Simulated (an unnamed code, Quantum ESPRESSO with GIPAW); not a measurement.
## K2NaScF6: from the crystal structure to its NMR spectrum

Aim: the magnetic shielding tensor of every site in K2NaScF6 and the field gradients at its nuclei.

Program: Quantum ESPRESSO with GIPAW 8.0dev (patched build). Level of theory: DFT, PBEsol, plane-wave PAW (pslibrary 1.0.0 recipes), scalar-relativistic, GIPAW; a patched development version of the program. Results are calculated unless marked as measured.

## (1) The starting structure

It takes space group Fm-3m (No. 225, cubic). Conventional cell: a = 8.472 Å, b = 8.472 Å, c = 8.472 Å, α = 90.00°, β = 90.00°, γ = 90.00°. Sc has 6 F at 2.00 Å nearest. Nearest to K lie 12 F at 3.00 Å. Nearest to Na lie 6 F at 2.23 Å. F has 1 Sc at 2.00 Å and 1 Na at 2.23 Å and 4 K at 3.00 Å nearest. Farther neighbours and most contacts between anions are not listed.

The cell is an entry of the Crystallography Open Database; it need not be the form that is stable at ambient conditions.

This structure had its atoms relaxed beforehand (DFT, PBEsol, plane-wave PAW (pslibrary 1.0.0 recipes), Quantum ESPRESSO with GIPAW), starting from the database entry, since shieldings follow bond lengths closely.

## (2) Ground state

GIPAW is a response on top of the ground state, so the wavefunctions come first. Their errors pass straight into the induced current, hence the tight threshold. No empty states are asked for: the response is solved without them. The mesh has a spacing of 0.43 Å⁻¹ at most. The PAW files were made with ld1.x from the pslibrary 1.0.0 recipes, with GIPAW reconstruction switched on (the recipe of F slightly mended, as the packaged one fails to give a sound file).

run_scf.py

```python
from ase import Atoms
from ase.calculators.espresso import Espresso, EspressoProfile

atoms = Atoms(
    ['Sc', 'K', 'K', 'Na', 'F', 'F', 'F', 'F', 'F', 'F'],
    cell=[
        [0.00000000, 4.23585000, 4.23585000],
        [4.23585000, 0.00000000, 4.23585000],
        [4.23585000, 4.23585000, 0.00000000],
    ],
    scaled_positions=[
        [-0.00000000, 0.00000000, 0.00000000],
        [0.75000000, 0.75000000, 0.75000000],
        [0.25000000, 0.25000000, 0.25000000],
        [0.50000000, 0.50000000, 0.50000000],
        [0.76354185, 0.76354185, 0.23645815],
        [0.23645815, 0.23645815, 0.76354185],
        [0.76354185, 0.23645815, 0.76354185],
        [0.23645815, 0.76354185, 0.76354185],
        [0.23645815, 0.76354185, 0.23645815],
        [0.76354185, 0.23645815, 0.23645815],
    ],
    pbc=True,
)
atoms.calc = Espresso(
    profile=EspressoProfile(command='mpirun -np 4 pw.x -nk 4', pseudo_dir='./'),
    pseudopotentials={
        'Sc': 'Sc.pbesol-spn-kjpaw_psl.1.0.0-gipaw.UPF',
        'K': 'K.pbesol-spn-kjpaw_psl.1.0.0-gipaw.UPF',
        'Na': 'Na.pbesol-spn-kjpaw_psl.1.0.0-gipaw.UPF',
        'F': 'F.pbesol-n-kjpaw_psl.1.0.0-gipaw.UPF',
    },
    input_data={
        'control': {'calculation': 'scf', 'prefix': 'x', 'outdir': './tmp/'},
        'system': {'ecutwfc': 75, 'ecutrho': 450, 'nbnd': 40},
        'electrons': {'conv_thr': 1.0e-10, 'mixing_beta': 0.7, 'electron_maxstep': 100},
    },
    kpts=(3, 3, 3),
    koffset=(0, 0, 0),
)
print('energy', atoms.get_potential_energy(), 'eV')
```

ASE writes espresso.pwi from it and starts pw.x, whose log goes to espresso.pwo.

espresso.pwi

```
&CONTROL
   calculation      = 'scf'
   outdir           = './tmp/'
   prefix           = 'x'
   pseudo_dir       = './'
/
&SYSTEM
   nbnd             = 40
   ecutwfc          = 75
   ecutrho          = 450
   ntyp             = 4
   nat              = 10
   ibrav            = 0
/
&ELECTRONS
   electron_maxstep = 100
   conv_thr         = 1e-10
   mixing_beta      = 0.7
/
&IONS
/
&CELL
/
&FCP
/
&RISM
/
ATOMIC_SPECIES
Sc 44.955908 Sc.pbesol-spn-kjpaw_psl.1.0.0-gipaw.UPF
K 39.0983 K.pbesol-spn-kjpaw_psl.1.0.0-gipaw.UPF
Na 22.98976928 Na.pbesol-spn-kjpaw_psl.1.0.0-gipaw.UPF
F 18.998403163 F.pbesol-n-kjpaw_psl.1.0.0-gipaw.UPF

K_POINTS automatic
3 3 3  0 0 0

CELL_PARAMETERS angstrom
0.00000000000000 4.23585000000000 4.23585000000000
4.23585000000000 0.00000000000000 4.23585000000000
4.23585000000000 4.23585000000000 0.00000000000000

ATOMIC_POSITIONS angstrom
Sc 0.0000000000 0.0000000000 0.0000000000  
K 6.3537750000 6.3537750000 6.3537750000  
K 2.1179250000 2.1179250000 2.1179250000  
Na 4.2358500000 4.2358500000 4.2358500000  
F 4.2358500000 4.2358500000 6.4684974906  
F 4.2358500000 4.2358500000 2.0032025094  
F 4.2358500000 6.4684974906 4.2358500000  
F 6.4684974906 4.2358500000 4.2358500000  
F 4.2358500000 2.0032025094 4.2358500000  
F 2.0032025094 4.2358500000 4.2358500000
```

On the command line:

```
$ python run_scf.py
```

The program printed:

```text
Warning: card &CELL ignored
Warning: card &FCP ignored
Warning: card &RISM ignored

     using ibrav=0 with symmetry is DISCOURAGED, use correct ibrav instead

     bravais-lattice index     =            0
     lattice parameter (alat)  =      11.3202  a.u.
     unit-cell volume          =    1025.7660 (a.u.)^3
     number of atoms/cell      =           10
     number of atomic types    =            4
     number of electrons       =        80.00
     number of Kohn-Sham states=           40
     kinetic-energy cutoff     =      75.0000  Ry
     charge density cutoff     =     450.0000  Ry
     scf convergence threshold =      1.0E-10
     mixing beta               =       0.7000
     number of iterations used =            8  plain     mixing
     Exchange-correlation= SLA-PW-PSX-PSC
                           (   1   4  10   8   0   0   0)
[...]
Sc               11.00    44.95591     Sc( 1.00)
     K                 9.00    39.09830     K ( 1.00)
     Na                9.00    22.98977     Na( 1.00)
     F                 7.00    18.99840     F ( 1.00)

     48 Sym. Ops., with inversion, found
[...]
number of k points=     4
[...]
Dense  grid:   165375 G-vectors     FFT dimensions: (  80,  80,  80)

     Smooth grid:    90129 G-vectors     FFT dimensions: (  64,  64,  64)

     Check: negative core charge=   -0.000003

     Initial potential from superposition of free atoms

     starting charge      79.9540, renormalised to      80.0000
     Starting wfcs are   55 randomized atomic wfcs

     Self-consistent Calculation

     iteration #  1     ecut=    75.00 Ry     beta= 0.70
     Davidson diagonalization with overlap
     ethr =  1.00E-02,  avg # of iterations =  1.0

     total energy              =    -839.75977212 Ry
     estimated scf accuracy    <       1.27541915 Ry

     iteration #  2     ecut=    75.00 Ry     beta= 0.70
     Davidson diagonalization with overlap
     ethr =  1.59E-03,  avg # of iterations =  6.5

     total energy              =    -840.03871811 Ry
     estimated scf accuracy    <       2.00964201 Ry

     iteration #  3     ecut=    75.00 Ry     beta= 0.70
     Davidson diagonalization with overlap
     ethr =  1.59E-03,  avg # of iterations =  6.0

     total energy              =    -840.40497755 Ry
     estimated scf accuracy    <       0.01212587 Ry

[...]
total energy              =    -840.43822287 Ry
[...]
iteration # 22     ecut=    75.00 Ry     beta= 0.70
     Davidson diagonalization with overlap
     ethr =  9.44E-13,  avg # of iterations =  3.2

     total energy              =    -840.43822287 Ry
     estimated scf accuracy    <          3.3E-10 Ry

     iteration # 23     ecut=    75.00 Ry     beta= 0.70
     Davidson diagonalization with overlap
     ethr =  4.08E-13,  avg # of iterations =  6.2

     End of self-consistent calculation
     [one-electron energies left out]

!    total energy              =    -840.43822287 Ry
     total all-electron energy =     -5452.713687 Ry
     estimated scf accuracy    <          1.1E-11 Ry

     The total energy is the sum of the following terms:
     one-electron contribution =    -305.33397068 Ry
     hartree contribution      =     193.57972266 Ry
     xc contribution           =    -111.12236314 Ry
     ewald contribution        =    -372.60956271 Ry
     one-center paw contrib.   =    -244.95204901 Ry

     convergence has been achieved in  23 iterations
[...]
JOB DONE.
```

Elapsed: 59 s, on 4 MPI ranks of Arm Neoverse V1, shared host; peak memory 1.3 GiB; 3.9 min of CPU time.

It converged in 23 cycles to an estimated accuracy of 1e-11 Ry, on 4 irreducible k-points.

(Part 1 of 2 ends here.)

[Banner, clock, file and message-heading lines were taken out of the pw.x and gipaw.x logs.]

[Logs are printed without paths, hosts, clocks, repeated set-up lines and the standing remarks that a program may print on its own settings, such as how far it seeks lower states.]

[Hosts, paths, dates, database ids (printed as entryN), source tags and the programs' standing remarks are cut or masked in the printed files.]

[Where no reference line passes its bar on scatter, no shift is given, so a measured shift of this compound may stand uncompared.]
